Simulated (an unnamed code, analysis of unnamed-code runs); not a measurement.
# K_Ba in Ba2ZnF6 (I4/mmm), charge −1, part 2 of 2

Wanted: the geometry of K_Ba at charge −1 in Ba2ZnF6 (I4/mmm), and the states that it brings. We take a cell of 54 host atoms with 1 Ba taken out and 1 K put in.

unnamed code; plane-wave PAW DFT, PBEsol; relaxation and single points of a defect supercell at fixed charge in a uniform background.

So far: Set-up; Relaxing the atoms, PBEsol.

### 3. Single point

Level of this step: plane-wave PAW DFT, PBEsol; single point of a charged defect supercell on the structure relaxed with PBEsol; PAW set soft_1 (unnamed code).

This run also reports how far each state near the gap is spread.

Contents of qm1.point/input.yaml:

```yaml
crystal:
  checkpoint: "../qm1.relax_smeared.run"
  host: checkpoint
total_charge: -1
basis:
  ecutwfc: 420
  xc_grid: 2
hamiltonian:
  xc: pbesol
  pseudopotentials: { kind: paw, paw: { folder: soft_1 }, xc_functional: pbe }
kpoints:
  mp_grid: { grid: [1, 1, 1] }
scf:
  occupations: { method: fermi_dirac, width: 0.01 }
  max_iter: 80
output:
  forces: true
  eigenvalues: true
  charged_corrections:
    epsilon: [2.72, 2.72, 2.66]
    static_epsilon: [22.51, 22.51, 20.31]
    defect_position: [0.570675, 0.385366, 0.295829]
  eigenstates: { localisation: true }
  populations: true
  band_densities: [{ bands: [v1, v1] }, { bands: [c1, c1] }]
  write_density: true
  write_potential: true
  volumetric_format: npy
checkpoint:
  read: "../qm1.relax_smeared.run"
  write: "../qm1.point.run"
  compress: false
  write_wavefunctions: false
  write_every: 100000
```

Run with:

```console
> dft run input.yaml --threads 4 --pin off --max-ram 7536MiB --backend cpu --events-out ev --progress --plain --runs-dir out
```

Numbers of over 12 decimals in the logs are rounded to 6 here.

Log:

```text
[...]
crystal.checkpoint: the structure is that of <dir>, a `relax` run, at its step 18: its result, under pbesol at a charge of -1 e; 54 atoms read, 0 with a starting moment; crystal.structure_sha256 for this input is
[...]
Crystal: 54 atoms, lattice volume = 802.430 Å³
Basis set: ecut = 420 eV, 15695 PW (Γ), exchange–correlation on 120×180×120 points (8 copies of the dense FFT grid, shifted against one another)
Bands: 276, of which v1, the nominal top of the filled ones, is band 222 counted from 1 (221 counted from 0)
Symmetry: 1 space group operations
[...]
k-points: 1
[...]
Stability of the state it starts from, as read at its close in the unpolarized treatment: not read negative (Ritz values of 1 − χ₀K, real part plus size of imaginary part, from 1.0 to 1.4, by its mixing steps under no symmetry)
[...]
SCF iter   1: F=—  HF=-114577.957785 eV  |F-HF|=—  |Δ(HF+E_count)|=         —  Δρ=2.74e-6  dr2=3.34e-8  ethr=2.38e-11  ⟨swp⟩=4.0  Hψ=681  notcnv=0
[...]
SCF iter   2: F=-114577.957785 eV  HF=-114577.957785 eV  |F-HF|=1.40e-9  |Δ(HF+E_count)|=   1.01e-8  Δρ=8.57e-7  dr2=4.87e-9  ethr=7.51e-12  ⟨swp⟩=8.0  Hψ=1481  notcnv=0
SCF 1 converged in 2 iterations: F = -114577.957785 eV  dr2 = 4.87e-9
[...]
SCF converged after 2 iterations
Free energy (F): -114577.957785 eV
[...]
Internal energy: -114577.957785 eV  (E = F + TS)
E sigma→0 (E₀):  -114577.957785 eV
Fermi energy:    7.742509 eV
[...]
--- Forces (eV/Å), atoms counted from 1 ---
  atom   1  Ba    -0.00113878     0.00231757    -0.00231651
  atom   2  Ba    -0.00191342     0.00060052     0.00211032
  [... 1 atom left out ...]
  atom   4  F      0.00095613    -0.00064154     0.00131508
  [... 12 atoms left out ...]
  atom  17  F     -0.00191835    -0.00070545     0.00050997
  [... 13 atoms left out ...]
  atom  31  F      0.00075671     0.00073998    -0.00220623
  [... 2 atoms left out ...]
  atom  34  F      0.00077186     0.00158266    -0.00014241
  [... 1 atom left out ...]
  atom  36  F     -0.00086211     0.00018962     0.00108228
  [... 1 atom left out ...]
  atom  38  K     -0.00104152    -0.00189922     0.00162051
  [... 1 atom left out ...]
  atom  40  F     -0.00041117     0.00056365     0.00016901
  [... 2 atoms left out ...]
  atom  43  F     -0.00046221    -0.00001942     0.00048383
  atom  44  F      0.00207807     0.00180175    -0.00082327
  atom  45  F      0.00043062    -0.00048549    -0.00135050
  [... 9 atoms left out ...]
  max |Σ_I F_I| component: 2.59e-5 eV/Å
[...]
F Makov-Payne    = n/a  (the rows are of the electrons' constant alone; dft place-levels tells what screens the charge)
[...]
--- Band table (eV) ---
[...]
--- Löwdin populations: 54 sites ---
  site symbol       q [e]
     0     Ba      8.2098
     1     Ba      8.2240
  [... 1 atom left out ...]
     3      F      7.7347
  [... 12 atoms left out ...]
    16      F      7.7771
  [... 13 atoms left out ...]
    30      F      7.7360
  [... 2 atoms left out ...]
    33      F      7.7761
  [... 1 atom left out ...]
    35      F      7.7422
  [... 1 atom left out ...]
    37      K      8.2324
  [... 1 atom left out ...]
    39      F      7.7358
  [... 2 atoms left out ...]
    42      F      7.7774
    43      F      7.7768
    44      F      7.7419
  [... 9 atoms left out ...]
  spilling = 0.007703 (of n_electrons = 444.000000)
--- Band densities, each state counted as filled ---
  window                                       electrons  max residual (eV)  cut levels
  bands: [v1, v1]                               2.000000             2.2e-9           0
  bands: [c1, c1]                               2.000000             5.8e-5           0
```

It took 8.6 s on 4 threads of Arm Neoverse N1, shared host; peak memory 1 GiB; 30 s of CPU time.

From eigenstates.tsv, first k-point; energies on the run's zero. The participation number counts the atoms that a state is spread over, of 54; bands count from 0.

| spin | band | energy (eV) | occupation | participation | largest share on | share |
| --- | --- | --- | --- | --- | --- | --- |
| both | 216 | 4.771 | 2.00 | 12.3 | Zn48 | 0.14 |
| both | 217 | 5.010 | 2.00 | 17.4 | Zn39 | 0.12 |
| both | 218 | 5.053 | 2.00 | 16.5 | Zn21 | 0.11 |
| both | 219 | 5.202 | 2.00 | 9.6 | Zn21 | 0.18 |
| both | 220 | 5.256 | 2.00 | 10.6 | Zn12 | 0.17 |
| both | 221 | 5.286 | 2.00 | 10.0 | Zn3 | 0.18 |
| both | 222 | 10.199 | 0.00 | 36.4 | Zn12 | 0.05 |
| both | 223 | 11.535 | 0.00 | 26.7 | Zn21 | 0.09 |
| both | 224 | 11.612 | 0.00 | 26.2 | Zn30 | 0.08 |
| both | 225 | 12.176 | 0.00 | 29.6 | Ba19 | 0.07 |
| both | 226 | 12.199 | 0.00 | 37.2 | Zn21 | 0.05 |

Under PBEsol at the zone centre alone, the highest filled state is spread over 10 of 54 atoms, and the lowest empty one, 4.91 eV above it, is spread over 36 of 54 atoms.

Valence electrons by atom (Löwdin), nearest atoms first, with the excess over far atoms of the same element, which can also hold differences between inequivalent host sites (the log counts sites from 0):

| atom | distance from the centre (Å) | electrons | excess |
| --- | --- | --- | --- |
| K38 | 0.16 | 8.232 | - |
| F17 | 2.57 | 7.777 | 0.025 |
| F43 | 2.64 | 7.777 | 0.025 |
| F34 | 2.70 | 7.776 | 0.024 |
| F44 | 2.80 | 7.777 | 0.025 |
| F36 | 2.86 | 7.742 | -0.010 |
| F45 | 2.97 | 7.742 | -0.010 |
| F31 | 3.13 | 7.736 | -0.016 |

Smooth density of the highest filled band in the ab plane at fractional z = 0.296, through the centre, with atoms of Ba and F and K within 0.45 Å of it.

Ten steps, logarithmic in the rise over the least value, from '0' (0.00 Å⁻³) to '9' (0.17 Å⁻³), each cell a mean:
```
00000000000000000000000
00000000000000000000000
00000013200000000022000
00000012200000000011000
00000000000000000000000
00000000000000000000000
00000000000000000000000
00000000000000000000000
00000000000000000000000
00000243100000000012210
00000354100000000014520
00000111000000000002210
00000000000000000000000
00000000000000000000000
00000000000000000000000
00000000000000000000000
00000000000000000000000
00000234210000000135420
00001489720000000279851
00002489730000000268741
00001234310000000023210
00000000000000000000000
00000000000000000000000
00000000000000000000000
```
Columns run along a (8.2 Å), rows up along b (12.3 Å). Atoms in or near the plane, at fractional coordinates: Ba at (0.07, 0.05), F at (0.30, 0.20), Ba at (0.08, 0.39), Ba at (0.07, 0.72), F at (0.32, 0.87), Ba at (0.58, 0.06), F at (0.83, 0.20), K at (0.59, 0.39), F at (0.85, 0.54), Ba at (0.57, 0.72), F at (0.80, 0.88).

Smooth density of the lowest empty band in the ab plane at fractional z = 0.296, through the centre, with atoms of Ba and F and K within 0.45 Å of it.

Values in units of 1e-3 Å⁻³, 13 rows by 16 columns, each cell a mean:
```
0.5 0.6 0.5 0.9 1.0 1.1 1.0 0.9 0.6 0.6 0.6 0.9 1.1 1.2 1.0 0.7
1.3 1.2 1.3 1.1 1.5 5.5 1.8 1.2 1.3 1.2 1.2 1.2 2.8 4.9 1.1 1.2
0.7 0.9 0.6 0.7 1.1 1.3 1.1 0.6 0.6 0.8 0.5 0.8 1.1 1.1 1.0 0.6
2.1 1.6 2.0 0.3 0.9 1.3 0.8 0.5 2.2 1.8 1.8 0.3 1.1 1.2 0.6 0.5
0.7 0.9 0.6 0.8 1.4 1.4 1.1 0.5 1.0 1.4 0.6 0.7 1.2 1.2 1.1 0.6
1.5 1.4 1.5 2.3 6.4 2.1 0.9 1.2 1.1 1.0 1.2 1.2 0.8 3.2 5.4 2.0
0.8 0.7 0.8 1.1 1.1 0.9 1.2 1.4 1.1 0.9 1.1 1.3 1.1 1.2 1.6 1.1
2.0 1.7 1.5 0.3 0.9 1.3 1.4 0.7 1.7 4.2 1.8 0.7 1.4 1.4 0.7 0.5
1.6 1.6 1.2 0.3 0.9 1.3 1.3 0.7 1.2 3.0 1.3 0.7 1.4 1.3 0.8 0.4
0.9 0.8 0.9 1.0 1.1 1.0 1.0 1.3 1.3 1.2 1.2 1.2 0.9 1.7 1.4 1.1
0.9 0.8 1.0 1.3 3.9 4.2 0.9 1.1 1.2 1.1 1.2 1.1 1.0 5.0 2.8 1.2
1.1 1.3 0.8 0.5 1.1 1.2 0.8 0.4 1.2 1.2 1.0 0.4 0.9 1.2 1.0 0.4
1.9 1.7 1.6 0.3 1.0 1.2 0.7 0.5 2.0 1.7 1.8 0.3 0.8 1.2 0.8 0.4
```
Columns run along a (8.2 Å), rows up along b (12.3 Å). Atoms in or near the plane, at fractional coordinates: Ba at (0.07, 0.05), F at (0.30, 0.20), Ba at (0.08, 0.39), Ba at (0.07, 0.72), F at (0.32, 0.87), Ba at (0.58, 0.06), F at (0.83, 0.20), K at (0.59, 0.39), F at (0.85, 0.54), Ba at (0.57, 0.72), F at (0.80, 0.88).

Electrostatic potential energy in the ab plane at fractional z = 0.296, through the centre, with atoms of Ba and F and K within 0.45 Å of it. With pseudopotentials it is smooth inside the atoms' cores, unlike the true potential.

Ten even steps from '0' (-52 eV) to '9' (12 eV), each cell a mean:
```
76678999999876789999998
99999998999999999988999
99999974589999999744799
99999986799999999977999
76778999999877789999998
31136899998521258999986
00015899986200037999985
21136899997410147999986
76678999998765689999998
99999977999999999998899
99999745899999999985479
99999988999999999997799
77788999999988899999998
31247899999854579999987
10015899999621258999985
21136899999743468999986
76678999999987899999998
99999999999999999998999
99999954799999999964599
99999965799999999976799
76778999999876789999998
31136899998521257999986
00015899987300037999985
20136899998511247999986
```
Columns run along a (8.2 Å; values clipped at the 3rd and 97th percentile), rows up along b (12.3 Å). Atoms in or near the plane, at fractional coordinates: Ba at (0.07, 0.05), F at (0.30, 0.20), Ba at (0.08, 0.39), Ba at (0.07, 0.72), F at (0.32, 0.87), Ba at (0.58, 0.06), F at (0.83, 0.20), K at (0.59, 0.39), F at (0.85, 0.54), Ba at (0.57, 0.72), F at (0.80, 0.88).

### 4. Summary of results

```
charge                                                                 : −1
total moment                                                           : none, the run has no spin polarisation
energy gained in the first finished relaxation of this state as set up : 0.77 eV, from the randomly displaced start
largest displacement from the ideal sites                              : 0.67 Å
neighbours of K38                                                      : F 2.57, F 2.59, F 2.59, F 2.65, F 2.95, F 3.06, F 3.08 Å
move of K38 off its site                                               : 0.16 Å
highest filled state at the first k-point                              : spread over 10 of 54 atoms
lowest empty state at the first k-point                                : 4.91 eV above it, spread over 36 of 54 atoms
```

In words: At charge −1 the cell relaxes by 0.77 eV from its start (a figure that depends in part on that start) in its first finished relaxation; after the last one (PBEsol) atoms stand up to 0.67 Å from the ideal sites; at the first k-point the highest filled state is spread over 10 of 54 atoms and the lowest empty one lies 4.91 eV above it. The energy fell by 0.772 eV from the randomly displaced start; against the sites as typed, F15 ends farthest off, by 0.67 Å, once the mean shift is taken out. Keep in mind: sampling at the zone centre alone can move energies of charged and open-shell states by tenths of an eV or more in cells of this size; the images are only 8.2 Å apart; PBEsol makes the gap too small and tends to spread out bound carriers; spin–orbit coupling, which can matter with heavy atoms, is left out.

[Logs are printed without paths, hosts, clocks, repeated set-up lines and the standing remarks that a program may print on its own settings, such as how far it seeks lower states.]

[Hosts, paths, dates, database ids (printed as entryN), source tags and the programs' standing remarks are cut or masked in the printed files.]

[A defect's name tells the site on which it was built; relaxed atoms can leave that site.]

[For some hosts the program warned that the k-mesh of the response run may be too coarse for force constants and the static dielectric constant; such warnings are not shown here.]
